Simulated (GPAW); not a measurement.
The Ti L₃ edge of atom 1 in Li2TiO3 (Immm), with 6 O at 1.99 Å (octahedral, site symmetry mmm), was computed in 2 ways: full core hole (charged cell) and no core hole. Program and functional: GPAW, LDA + U, Gaussian full width 0.9 eV up to 4 eV, rising linearly to 3.5 eV at 25 eV; cells of 6 and 12 atoms (the run without a hole in the smaller).

Each run is counted from its own lowest empty level or Fermi level and scaled to a mean of 1 over its first 20 eV.

```csv
E (eV),run 1,run 2
-2.0,0.00,0.00
-1.5,0.00,0.00
-1.0,0.00,0.02
-0.5,0.09,0.71
0.0,0.76,5.34
0.5,2.69,10.55
1.0,5.12,5.14
1.5,6.40,1.72
2.0,4.34,4.13
2.5,2.36,5.86
3.0,3.33,3.52
3.5,4.29,0.92
4.0,2.51,0.09
4.5,1.36,0.05
5.0,0.60,0.19
5.5,0.14,0.27
6.0,0.09,0.13
6.5,0.15,0.02
7.0,0.18,0.01
7.5,0.18,0.02
8.0,0.17,0.05
8.5,0.15,0.07
9.0,0.13,0.08
9.5,0.15,0.09
10.0,0.19,0.09
10.5,0.23,0.09
11.0,0.24,0.10
11.5,0.24,0.14
12.0,0.26,0.18
12.5,0.29,0.21
13.0,0.32,0.23
13.5,0.33,0.25
14.0,0.33,0.27
14.5,0.31,0.29
15.0,0.27,0.30
15.5,0.23,0.28
16.0,0.20,0.26
16.5,0.19,0.23
17.0,0.18,0.20
17.5,0.19,0.18
18.0,0.21,0.18
18.5,0.23,0.18
19.0,0.25,0.19
19.5,0.27,0.21
20.0,0.28,0.23
20.5,0.29,0.25
21.0,0.29,0.26
21.5,0.29,0.27
22.0,0.29,0.27
22.5,0.30,0.27
23.0,0.30,0.27
23.5,0.31,0.27
24.0,0.32,0.27
24.5,0.33,0.28
25.0,0.34,0.29
25.5,0.34,0.30
26.0,0.33,0.31
26.5,0.32,0.31
27.0,0.31,0.32
27.5,0.29,0.31
28.0,0.28,0.30
28.5,0.27,0.29
29.0,0.26,0.27
29.5,0.27,0.26
30.0,0.27,0.26
30.5,0.28,0.25
31.0,0.29,0.26
31.5,0.31,0.27
32.0,0.32,0.29
```

Which run is which?

Run 1: no core hole (area from −2 to 6 eV 17.0, main maxima 1.5 eV (6.40), 3.4 eV (4.35) and 13.7 eV (0.33)). Run 2: full core hole (charged cell) (area from −2 to 6 eV 19.3, main maxima 0.5 eV (10.55) and 2.5 eV (5.86)). With each curve scaled to its own mean, the area from −2 to 6 eV with the hole is 19.3 against 17.0, and the centre of weight from −1 to 20 eV moves by -1.2 eV, while the pattern of peaks shifts by -1.0 eV; the shape changes all the same, by 98 % r.m.s.

What the underlying runs cost (GPAW, LDA+U, Li2TiO3, cutoff 500 eV), all on 4 MPI ranks of Intel Xeon Platinum 8559C (Emerald Rapids), shared host:

| run | atoms | k-mesh | spectrum's k-mesh | empty bands | core hole | wall time |
| --- | --- | --- | --- | --- | --- | --- |
| SCF | 6 | 10×10×10 | – | – | – | 46 s |
| core-level spectrum | 6 | 10×10×10 | 9×9×9 | 40 | – | 3 min |
| core-level spectrum | 12 | 4×4×4 | 5×5×5 | 77 | FCH | 54 s |

[Banner, clock and machine lines of the logs are left out without a mark of their own.]

[Logs are printed without paths, hosts, clocks, repeated set-up lines and the standing remarks that a program may print on its own settings, such as how far it seeks lower states.]

[Hosts, paths, dates, database ids (printed as entryN), source tags and the programs' standing remarks are cut or masked in the printed files.]

[Lists of maxima count a maximum above −3 eV only where it reaches 4 % of the highest in the window and stands out from its surroundings by 2 % of it (1.5 % where it reaches 55 %); shoulders and weaker maxima are passed over, and of the rest the first, up to two pre-edge ones and the few strongest are named.]
